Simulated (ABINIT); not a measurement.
# NaHO (P2_1/m): G0W0 with ABINIT, start to end, part 2 of 3

How does a plane-wave GW calculation on NaHO (P2_1/m) run from the first input to the gap?

ABINIT 10.8.3; LDA and many-body steps on it, plane waves. Known limits of the many-body steps: not at the basis limit; coarse k mesh.

So far. Step 2 (Ground state): The gap is direct, at Γ.

## (3) Bands along the symmetry lines

Level of this step: DFT, LDA, plane waves, norm-conserving pseudopotentials (ABINIT).

Levels along a band path, at the cheap level, show where the edges lie and whether the meshes to come will hold them.

File run.abi:

```
acell 3*1.0 Angstrom
rprim 
  3.377892849400 0.000000000000 0.000000000000
  0.000000000000 3.372063600000 0.000000000000
  -1.555168605400 0.000000000000 5.386956247000
ntypat 3
znucl 11 1 8
natom 6
typat 1 1 2 2 3 3
xred 
  0.667027160000 0.250000000000 0.818371550000
  0.332972840000 0.750000000000 0.181628450000
  0.959471820000 0.250000000000 0.419055050000
  0.040528180000 0.750000000000 0.580944950000
  0.146226840000 0.750000000000 0.759474810000
  0.853773160000 0.250000000000 0.240525190000
pp_dirpath "pseudos"
pseudos "Na.upf, H.upf, O.upf"
ecut 38
iscf -2
irdden 1
kptopt 0
nkpt 81
kpt 
  0.00000000 0.00000000 0.00000000
  0.00000000 0.06250000 0.00000000
  0.00000000 0.12500000 0.00000000
  0.00000000 0.18750000 0.00000000
  0.00000000 0.25000000 0.00000000
  0.00000000 0.31250000 0.00000000
  0.00000000 0.37500000 0.00000000
  0.00000000 0.43750000 0.00000000
  0.00000000 0.50000000 0.00000000
  0.00000000 0.50000000 0.06250000
  0.00000000 0.50000000 0.12500000
  0.00000000 0.50000000 0.18750000
  0.00000000 0.50000000 0.25000000
  0.00000000 0.50000000 0.31250000
  0.00000000 0.50000000 0.37500000
  0.00000000 0.50000000 0.43750000
  0.00000000 0.50000000 0.50000000
  0.00000000 0.43750000 0.50000000
  0.00000000 0.37500000 0.50000000
  0.00000000 0.31250000 0.50000000
  0.00000000 0.25000000 0.50000000
  0.00000000 0.18750000 0.50000000
  0.00000000 0.12500000 0.50000000
  0.00000000 0.06250000 0.50000000
  0.00000000 0.00000000 0.50000000
  0.00000000 0.00000000 0.43750000
  0.00000000 0.00000000 0.37500000
  0.00000000 0.00000000 0.31250000
  0.00000000 0.00000000 0.25000000
  0.00000000 0.00000000 0.18750000
  0.00000000 0.00000000 0.12500000
  0.00000000 0.00000000 0.06250000
  0.00000000 0.00000000 0.00000000
  -0.06250000 0.00000000 0.06250000
  -0.12500000 0.00000000 0.12500000
  -0.18750000 0.00000000 0.18750000
  -0.25000000 0.00000000 0.25000000
  -0.31250000 0.00000000 0.31250000
  -0.37500000 0.00000000 0.37500000
  -0.43750000 0.00000000 0.43750000
  -0.50000000 0.00000000 0.50000000
  -0.50000000 0.06250000 0.50000000
  -0.50000000 0.12500000 0.50000000
  -0.50000000 0.18750000 0.50000000
  -0.50000000 0.25000000 0.50000000
  -0.50000000 0.31250000 0.50000000
  -0.50000000 0.37500000 0.50000000
  -0.50000000 0.43750000 0.50000000
  -0.50000000 0.50000000 0.50000000
  -0.43750000 0.50000000 0.43750000
  -0.37500000 0.50000000 0.37500000
  -0.31250000 0.50000000 0.31250000
  -0.25000000 0.50000000 0.25000000
  -0.18750000 0.50000000 0.18750000
  -0.12500000 0.50000000 0.12500000
  -0.06250000 0.50000000 0.06250000
  0.00000000 0.50000000 0.00000000
  -0.06250000 0.50000000 0.00000000
  -0.12500000 0.50000000 0.00000000
  -0.18750000 0.50000000 0.00000000
  -0.25000000 0.50000000 0.00000000
  -0.31250000 0.50000000 0.00000000
  -0.37500000 0.50000000 0.00000000
  -0.43750000 0.50000000 0.00000000
  -0.50000000 0.50000000 0.00000000
  -0.50000000 0.43750000 0.00000000
  -0.50000000 0.37500000 0.00000000
  -0.50000000 0.31250000 0.00000000
  -0.50000000 0.25000000 0.00000000
  -0.50000000 0.18750000 0.00000000
  -0.50000000 0.12500000 0.00000000
  -0.50000000 0.06250000 0.00000000
  -0.50000000 0.00000000 0.00000000
  -0.43750000 0.00000000 0.00000000
  -0.37500000 0.00000000 0.00000000
  -0.31250000 0.00000000 0.00000000
  -0.25000000 0.00000000 0.00000000
  -0.18750000 0.00000000 0.00000000
  -0.12500000 0.00000000 0.00000000
  -0.06250000 0.00000000 0.00000000
  0.00000000 0.00000000 0.00000000
istwfk *1
nband 23
nbdbuf 2
tolwfr 1e-08
nstep 40
prtwf 0
prtvol 0
indata_prefix "in"
outdata_prefix "out"
tmpdata_prefix "tmp"
```

Launch:

```sh
$ OMP_NUM_THREADS=1 mpirun -n 8 abinit run.abi > log
```

Numbers of over 12 decimals in the logs are rounded to 6 here.

The log of the run:

```text
.Version 10.8.3 of ABINIT. v10.8.2 released Aug 2026.

 Symmetries : space group P2_1/m (# 11); Bravais mP (primitive monocl.)
[... echo of the input left out ...]
== DATASET  1 ==================================================================
-   mpi_nproc: 8, omp_nthreads: 1 (-1 if OMP is not activated)

--- !DatasetInfo
iteration_state: {dtset: 1, }
dimensions: {natom: 6, nkpt: 81, mband: 23, nsppol: 1, nspinor: 1, nspden: 1, mpw: 4666, }
cutoff_energies: {ecut:  38.0, pawecutdg:  -1.0, }
electrons: {nelect:   3.20000000E+01, charge:   0.00000000E+00, occopt:   1.00000000E+00, tsmear:   1.00000000E-02, }

 Real(R)+Recip(G) space primitive vectors, cartesian coordinates (Bohr,Bohr^-1):
 R(1)=  6.3832924  0.0000000  0.0000000  G(1)=  0.1566590  0.0000000  0.0452261
 R(2)=  0.0000000  6.3722767  0.0000000  G(2)=  0.0000000  0.1569298  0.0000000
 R(3)= -2.9388427  0.0000000 10.1798720  G(3)=  0.0000000  0.0000000  0.0982331
 Unit cell volume ucvol=  4.1407754E+02 bohr^3
 Angles (23,13,12)=  9.00000000E+01  1.06102981E+02  9.00000000E+01 degrees

 getcut: wavevector=  0.0000  0.0000  0.0000  ngfft=  36  36  60
         ecut(hartree)=     38.000   => boxcut(ratio)=   2.03246

--- Pseudopotential description ------------------------------------------------
- Na Generated using ONCVPSP code by D. R. Hamann
- 11.00000   9.00000  180309                  znucl, zion, pspdat
12 -1012 1 -1 1968                            pspcod,pspxc,lmax,lloc,mmax
     nproj     2     2     0
  pspatm : epsatm=    9.37365322
         --- l  ekb(1:nproj) -->
             0    2.664741   -0.674314
             1   -6.796556   -2.419774
 pspatm: atomic psp has been read  and splines computed

- H Generated using ONCVPSP code by D. R. Hamann
-  1.00000   1.00000  180309                  znucl, zion, pspdat
12 -1012 1 -1 1180                            pspcod,pspxc,lmax,lloc,mmax
     nproj     2     1     0
  pspatm : epsatm=    0.35439867
         --- l  ekb(1:nproj) -->
             0   -1.665338   -0.519510
             1   -0.275071
 pspatm: atomic psp has been read  and splines computed

- O Generated using ONCVPSP code by D. R. Hamann
-  8.00000   6.00000  201201                  znucl, zion, pspdat
12 -1012 2 -1 926                             pspcod,pspxc,lmax,lloc,mmax
     nproj     2     2     1
  pspatm : epsatm=    6.27558587
         --- l  ekb(1:nproj) -->
[...]
2   -1.033686
 pspatm: atomic psp has been read  and splines computed

--------------------------------------------------------------------------------

================================================================================
 prteigrs : about to open file out_EIG
 Non-SCF case, kpt    1 (  0.00000  0.00000  0.00000), residuals and eigenvalues=
  4.50E-09  6.48E-09  7.19E-09  2.58E-09  1.97E-09  4.24E-09  2.17E-09  2.22E-09
[...]
-3.2263E-02 -2.3085E-02 -2.0818E-02 -1.3076E-02  9.4708E-02  3.0014E-01
  3.1033E-01  3.8618E-01  4.0463E-01  5.0086E-01  5.1476E-01

--- !ResultsGS
iteration_state: {dtset: 1, }
comment   : Summary of ground state results
lattice_vectors:
- [  6.3832924,   0.0000000,   0.0000000, ]
- [  0.0000000,   6.3722767,   0.0000000, ]
- [ -2.9388427,   0.0000000,  10.1798720, ]
lattice_lengths: [   6.38329,    6.37228,   10.59559, ]
lattice_angles: [ 90.000, 106.103,  90.000, ] # degrees, (23, 13, 12)
lattice_volume:   4.1407754E+02
convergence: {deltae:  0.000E+00, res2:  0.000E+00, residm:  9.972E-09, diffor:  0.000E+00, }
etotal    :  -1.25528885E+02
entropy   :   0.00000000E+00
fermie    :  -1.30759379E-02
cartesian_stress_tensor: null
pressure_GPa: null
xred      :
- [  6.6703E-01,   2.5000E-01,   8.1837E-01, Na]
- [  3.3297E-01,   7.5000E-01,   1.8163E-01, Na]
- [  9.5947E-01,   2.5000E-01,   4.1906E-01,  H]
- [  4.0528E-02,   7.5000E-01,   5.8094E-01,  H]
- [  1.4623E-01,   7.5000E-01,   7.5947E-01,  O]
- [  8.5377E-01,   2.5000E-01,   2.4053E-01,  O]
cartesian_forces: null
force_length_stats: {min: null, max: null, mean: null, }

 Integrated electronic density in atomic spheres:
 ------------------------------------------------
 Atom  Sphere_radius  Integrated_density
[...]
================================================================================

 ----iterations are completed or convergence reached----

 Mean square residual over all n,k,spin=   41.062E-10; max=  99.725E-10
 reduced coordinates (array xred) for    6 atoms
[...]
0.146226840000      0.750000000000      0.759474810000
       0.853773160000      0.250000000000      0.240525190000

 cartesian coordinates (angstrom) at end:
    1      0.980441     0.843016     4.408532
    2      0.842284     2.529048     0.978425
    3      2.589292     0.843016     2.257431
    4     -0.766567     2.529048     3.129525
    5     -0.687173     2.529048     4.091258
    6      2.509897     0.843016     1.295699
 length scales=  1.889726125908  1.889726125908  1.889726125908 bohr
              =  1.000000000000  1.000000000000  1.000000000000 angstroms
 prteigrs : about to open file out_EIG
 Eigenvalues (hartree) for nkpt=  81  k points:
 kpt#   1, nband= 23, wtk=  1.00000, kpt=  0.0000  0.0000  0.0000 (reduced coord)
[...]
kpt#   2, nband= 23, wtk=  1.00000, kpt=  0.0000  0.0625  0.0000 (reduced coord)
[...]
kpt#   3, nband= 23, wtk=  1.00000, kpt=  0.0000  0.1250  0.0000 (reduced coord)
[...]
kpt#  80, nband= 23, wtk=  1.00000, kpt= -0.0625  0.0000  0.0000 (reduced coord)
[...]
0.09908    0.30031    0.31085    0.38598    0.40132    0.50254    0.51597
 kpt#  81, nband= 23, wtk=  1.00000, kpt=  0.0000  0.0000  0.0000 (reduced coord)
  -1.78820   -1.78750   -0.78296   -0.77995   -0.77745   -0.77732   -0.77542   -0.77516
  -0.64363   -0.62002   -0.21242   -0.14578   -0.03226   -0.02308   -0.02082   -0.01308
   0.09471    0.30014    0.31033    0.38618    0.40463    0.50086    0.51476

== END DATASET(S) ==============================================================
================================================================================

 -outvars: echo values of variables after computation  --------
            nband          23
             nkpt          81
          spgroup          11
 [... the other variables as echoed above ...]

 Calculation completed.
```

Wall time 28 s (8 MPI ranks of Arm Neoverse N1, shared host); peak memory 0.62 GiB.

Numbers from this step:

| Quantity | Value |
| --- | --- |
| gap | 2.933 eV |
| k of the valence top | 0, 0, 0 |
| k of the conduction bottom | 0, 0, 0 |
| least direct gap | 2.933 eV |

The gap is 2.933 eV, as in the run before at this level.

The electronic bands at the labelled points (eV, zero at the top of the highest filled band):

| point | band 13 | band 14 | band 15 | band 16 | band 17 | band 18 | band 19 | band 20 |
| --- | --- | --- | --- | --- | --- | --- | --- | --- |
| Γ | -0.52 | -0.27 | -0.21 | 0.00 | 2.93 | 8.52 | 8.80 | 10.86 |
| halfway | -1.20 | -1.04 | -0.25 | -0.21 | 4.31 | 8.79 | 8.99 | 10.55 |
| Z | -1.78 | -1.78 | -0.22 | -0.22 | 6.60 | 6.60 | 9.66 | 9.66 |
| halfway | -1.60 | -1.60 | -0.22 | -0.22 | 6.45 | 6.45 | 9.62 | 9.62 |
| D | -1.42 | -1.42 | -0.22 | -0.22 | 6.30 | 6.30 | 9.57 | 9.57 |
| halfway | -0.93 | -0.91 | -0.37 | -0.09 | 4.92 | 7.10 | 9.08 | 10.80 |
| B | -0.44 | -0.37 | -0.18 | -0.03 | 4.11 | 6.53 | 10.02 | 10.30 |
| halfway | -0.46 | -0.38 | -0.10 | -0.07 | 3.44 | 7.41 | 9.49 | 10.58 |
| Γ | -0.52 | -0.27 | -0.21 | 0.00 | 2.93 | 8.52 | 8.80 | 10.86 |
| halfway | -1.31 | -0.79 | -0.48 | -0.04 | 4.34 | 8.01 | 9.35 | 10.05 |
| A | -2.02 | -1.28 | -0.42 | -0.09 | 6.15 | 6.64 | 9.12 | 10.17 |
| halfway | -1.74 | -1.24 | -0.86 | -0.64 | 7.07 | 7.11 | 9.45 | 10.00 |
| E | -1.43 | -1.43 | -1.05 | -1.05 | 8.32 | 8.32 | 8.72 | 8.72 |
| halfway | -1.56 | -1.56 | -0.71 | -0.71 | 7.10 | 7.10 | 9.86 | 9.86 |
| Z | -1.78 | -1.78 | -0.22 | -0.22 | 6.60 | 6.60 | 9.66 | 9.66 |
| halfway | -1.54 | -1.54 | -0.72 | -0.72 | 7.08 | 7.08 | 9.75 | 9.75 |
| C2 | -1.41 | -1.41 | -1.03 | -1.03 | 8.27 | 8.27 | 8.47 | 8.47 |
| halfway | -1.63 | -1.34 | -0.85 | -0.64 | 7.06 | 7.13 | 9.29 | 9.83 |
| Y2 | -1.86 | -1.43 | -0.41 | -0.10 | 6.24 | 6.68 | 9.21 | 10.07 |
| halfway | -1.23 | -0.86 | -0.47 | -0.05 | 4.32 | 8.10 | 9.34 | 9.96 |
| Γ | -0.52 | -0.27 | -0.21 | 0.00 | 2.93 | 8.52 | 8.80 | 10.86 |

## (4) Empty states on the mesh, 4×4×2 mesh, 98 bands

The sums over transitions need many empty states on a uniform mesh; this step solves for them.

File run.abi:

```
acell 3*1.0 Angstrom
rprim 
  3.377892849400 0.000000000000 0.000000000000
  0.000000000000 3.372063600000 0.000000000000
  -1.555168605400 0.000000000000 5.386956247000
ntypat 3
znucl 11 1 8
natom 6
typat 1 1 2 2 3 3
xred 
  0.667027160000 0.250000000000 0.818371550000
  0.332972840000 0.750000000000 0.181628450000
  0.959471820000 0.250000000000 0.419055050000
  0.040528180000 0.750000000000 0.580944950000
  0.146226840000 0.750000000000 0.759474810000
  0.853773160000 0.250000000000 0.240525190000
pp_dirpath "pseudos"
pseudos "Na.upf, H.upf, O.upf"
ecut 38
ngkpt 4 4 2
nshiftk 1
shiftk 0 0 0
kptopt 1
chksymbreak 0
iscf -2
irdden 1
istwfk *1
nband 98
nbdbuf 8
tolwfr 1e-09
nstep 60
prtvol 0
indata_prefix "in"
outdata_prefix "out"
tmpdata_prefix "tmp"
```

The log of the run:

```text
.Version 10.8.3 of ABINIT. v10.8.2 released Aug 2026.

 Symmetries : space group P2_1/m (# 11); Bravais mP (primitive monocl.)
[... echo of the input left out ...]
== DATASET  1 ==================================================================
-   mpi_nproc: 8, omp_nthreads: 1 (-1 if OMP is not activated)

--- !DatasetInfo
iteration_state: {dtset: 1, }
dimensions: {natom: 6, nkpt: 18, mband: 98, nsppol: 1, nspinor: 1, nspden: 1, mpw: 4656, }
cutoff_energies: {ecut:  38.0, pawecutdg:  -1.0, }
electrons: {nelect:   3.20000000E+01, charge:   0.00000000E+00, occopt:   1.00000000E+00, tsmear:   1.00000000E-02, }

 Real(R)+Recip(G) space primitive vectors, cartesian coordinates (Bohr,Bohr^-1):
 R(1)=  6.3832924  0.0000000  0.0000000  G(1)=  0.1566590  0.0000000  0.0452261
 R(2)=  0.0000000  6.3722767  0.0000000  G(2)=  0.0000000  0.1569298  0.0000000
 R(3)= -2.9388427  0.0000000 10.1798720  G(3)=  0.0000000  0.0000000  0.0982331
 Unit cell volume ucvol=  4.1407754E+02 bohr^3
 Angles (23,13,12)=  9.00000000E+01  1.06102981E+02  9.00000000E+01 degrees

 getcut: wavevector=  0.0000  0.0000  0.0000  ngfft=  36  36  60
         ecut(hartree)=     38.000   => boxcut(ratio)=   2.03246

--- Pseudopotential description ------------------------------------------------
- Na Generated using ONCVPSP code by D. R. Hamann
- 11.00000   9.00000  180309                  znucl, zion, pspdat
12 -1012 1 -1 1968                            pspcod,pspxc,lmax,lloc,mmax
     nproj     2     2     0
  pspatm : epsatm=    9.37365322
         --- l  ekb(1:nproj) -->
             0    2.664741   -0.674314
             1   -6.796556   -2.419774
 pspatm: atomic psp has been read  and splines computed

- H Generated using ONCVPSP code by D. R. Hamann
-  1.00000   1.00000  180309                  znucl, zion, pspdat
12 -1012 1 -1 1180                            pspcod,pspxc,lmax,lloc,mmax
     nproj     2     1     0
  pspatm : epsatm=    0.35439867
         --- l  ekb(1:nproj) -->
             0   -1.665338   -0.519510
             1   -0.275071
 pspatm: atomic psp has been read  and splines computed

- O Generated using ONCVPSP code by D. R. Hamann
-  8.00000   6.00000  201201                  znucl, zion, pspdat
12 -1012 2 -1 926                             pspcod,pspxc,lmax,lloc,mmax
     nproj     2     2     1
  pspatm : epsatm=    6.27558587
         --- l  ekb(1:nproj) -->
[...]
2   -1.033686
 pspatm: atomic psp has been read  and splines computed

--------------------------------------------------------------------------------

================================================================================
 prteigrs : about to open file out_EIG
 Non-SCF case, kpt    1 (  0.00000  0.00000  0.00000), residuals and eigenvalues=
  4.83E-10  7.87E-10  8.16E-10  3.64E-10  3.99E-10  3.34E-10  5.65E-10  4.53E-10
  1.08E-10  2.09E-10  2.48E-10  4.34E-10  2.79E-10  2.57E-10  1.46E-10  2.51E-10
  4.67E-11  8.01E-10  8.21E-11  5.49E-11  6.40E-11  4.75E-10  9.45E-10  4.88E-11
[...]
1.01E-05  2.38E-05
 -1.7882E+00 -1.7875E+00 -7.8296E-01 -7.7995E-01 -7.7745E-01 -7.7732E-01
 -7.7542E-01 -7.7516E-01 -6.4363E-01 -6.2002E-01 -2.1242E-01 -1.4578E-01
 -3.2263E-02 -2.3085E-02 -2.0818E-02 -1.3076E-02  9.4708E-02  3.0014E-01
[...]
2.1996E+00  2.2074E+00  2.2112E+00  2.2575E+00  2.2602E+00  2.2938E+00
  2.2954E+00  2.3056E+00  2.3261E+00  2.3337E+00  2.3455E+00  2.3799E+00
  2.3835E+00  2.3881E+00
 prteigrs : prtvol=0 or 1, do not print more k-points.

--- !ResultsGS
iteration_state: {dtset: 1, }
comment   : Summary of ground state results
lattice_vectors:
- [  6.3832924,   0.0000000,   0.0000000, ]
- [  0.0000000,   6.3722767,   0.0000000, ]
- [ -2.9388427,   0.0000000,  10.1798720, ]
lattice_lengths: [   6.38329,    6.37228,   10.59559, ]
lattice_angles: [ 90.000, 106.103,  90.000, ] # degrees, (23, 13, 12)
lattice_volume:   4.1407754E+02
convergence: {deltae:  0.000E+00, res2:  0.000E+00, residm:  9.985E-10, diffor:  0.000E+00, }
etotal    :  -1.25528885E+02
entropy   :   0.00000000E+00
fermie    :  -1.30759379E-02
cartesian_stress_tensor: null
pressure_GPa: null
xred      :
- [  6.6703E-01,   2.5000E-01,   8.1837E-01, Na]
- [  3.3297E-01,   7.5000E-01,   1.8163E-01, Na]
- [  9.5947E-01,   2.5000E-01,   4.1906E-01,  H]
- [  4.0528E-02,   7.5000E-01,   5.8094E-01,  H]
- [  1.4623E-01,   7.5000E-01,   7.5947E-01,  O]
- [  8.5377E-01,   2.5000E-01,   2.4053E-01,  O]
cartesian_forces: null
force_length_stats: {min: null, max: null, mean: null, }

 Integrated electronic density in atomic spheres:
 ------------------------------------------------
 Atom  Sphere_radius  Integrated_density
[...]
================================================================================

 ----iterations are completed or convergence reached----

 Mean square residual over all n,k,spin=   35.123E-11; max=  99.849E-11
 reduced coordinates (array xred) for    6 atoms
[...]
0.146226840000      0.750000000000      0.759474810000
       0.853773160000      0.250000000000      0.240525190000

 cartesian coordinates (angstrom) at end:
    1      0.980441     0.843016     4.408532
    2      0.842284     2.529048     0.978425
    3      2.589292     0.843016     2.257431
    4     -0.766567     2.529048     3.129525
    5     -0.687173     2.529048     4.091258
    6      2.509897     0.843016     1.295699
 length scales=  1.889726125908  1.889726125908  1.889726125908 bohr
              =  1.000000000000  1.000000000000  1.000000000000 angstroms
 prteigrs : about to open file out_EIG
 Eigenvalues (hartree) for nkpt=  18  k points:
 kpt#   1, nband= 98, wtk=  0.03125, kpt=  0.0000  0.0000  0.0000 (reduced coord)
[...]
2.11747    2.15508    2.15884    2.16396    2.19960    2.20744    2.21121    2.25753
   2.26017    2.29380    2.29538    2.30562    2.32612    2.33371    2.34552    2.37994
   2.38354    2.38815
 prteigrs : prtvol=0 or 1, do not print more k-points.

== END DATASET(S) ==============================================================
================================================================================

 -outvars: echo values of variables after computation  --------
            nband          98
             nkpt          18
          spgroup          11
 [... the other variables as echoed above ...]

 Calculation completed.
```

Run time: 66 s. Hardware: 8 MPI ranks; peak memory 0.64 GiB.

This step gave:

| Item | Value |
| --- | --- |
| gap | 2.933 eV |
| k of the valence top | 0, 0, 0 |
| k of the conduction bottom | 0, 0, 0 |
| least direct gap | 2.933 eV |
| k points computed | 18 |
| lowest point of the top converged band, above the valence top | 60.2553 eV |

On this mesh the gap is 2.933 eV.

[end of part 2 of 3]

[Paths, hosts, dates, memory and timing lines, banners, echoed tables and standing remarks are left out of the program output.]

[Logs are printed without paths, hosts, clocks, repeated set-up lines and the standing remarks that a program may print on its own settings, such as how far it seeks lower states.]

[Runs of the session that timed out or met a known fault of the program may be left out.]

[Hosts, paths, dates, database ids (printed as entryN), source tags and the programs' standing remarks are cut or masked in the printed files.]

[G0W0 gaps are taken among the corrected bands and points alone; a level outside them can change the order at an edge.]

[Where the unnamed code stands beside ABINIT at settings called matched, ABINIT's density can come from a denser mesh and the files from another edition; pairs whose starting gaps differed by over 0.03 eV were left out, so agreement reads better than it is.]
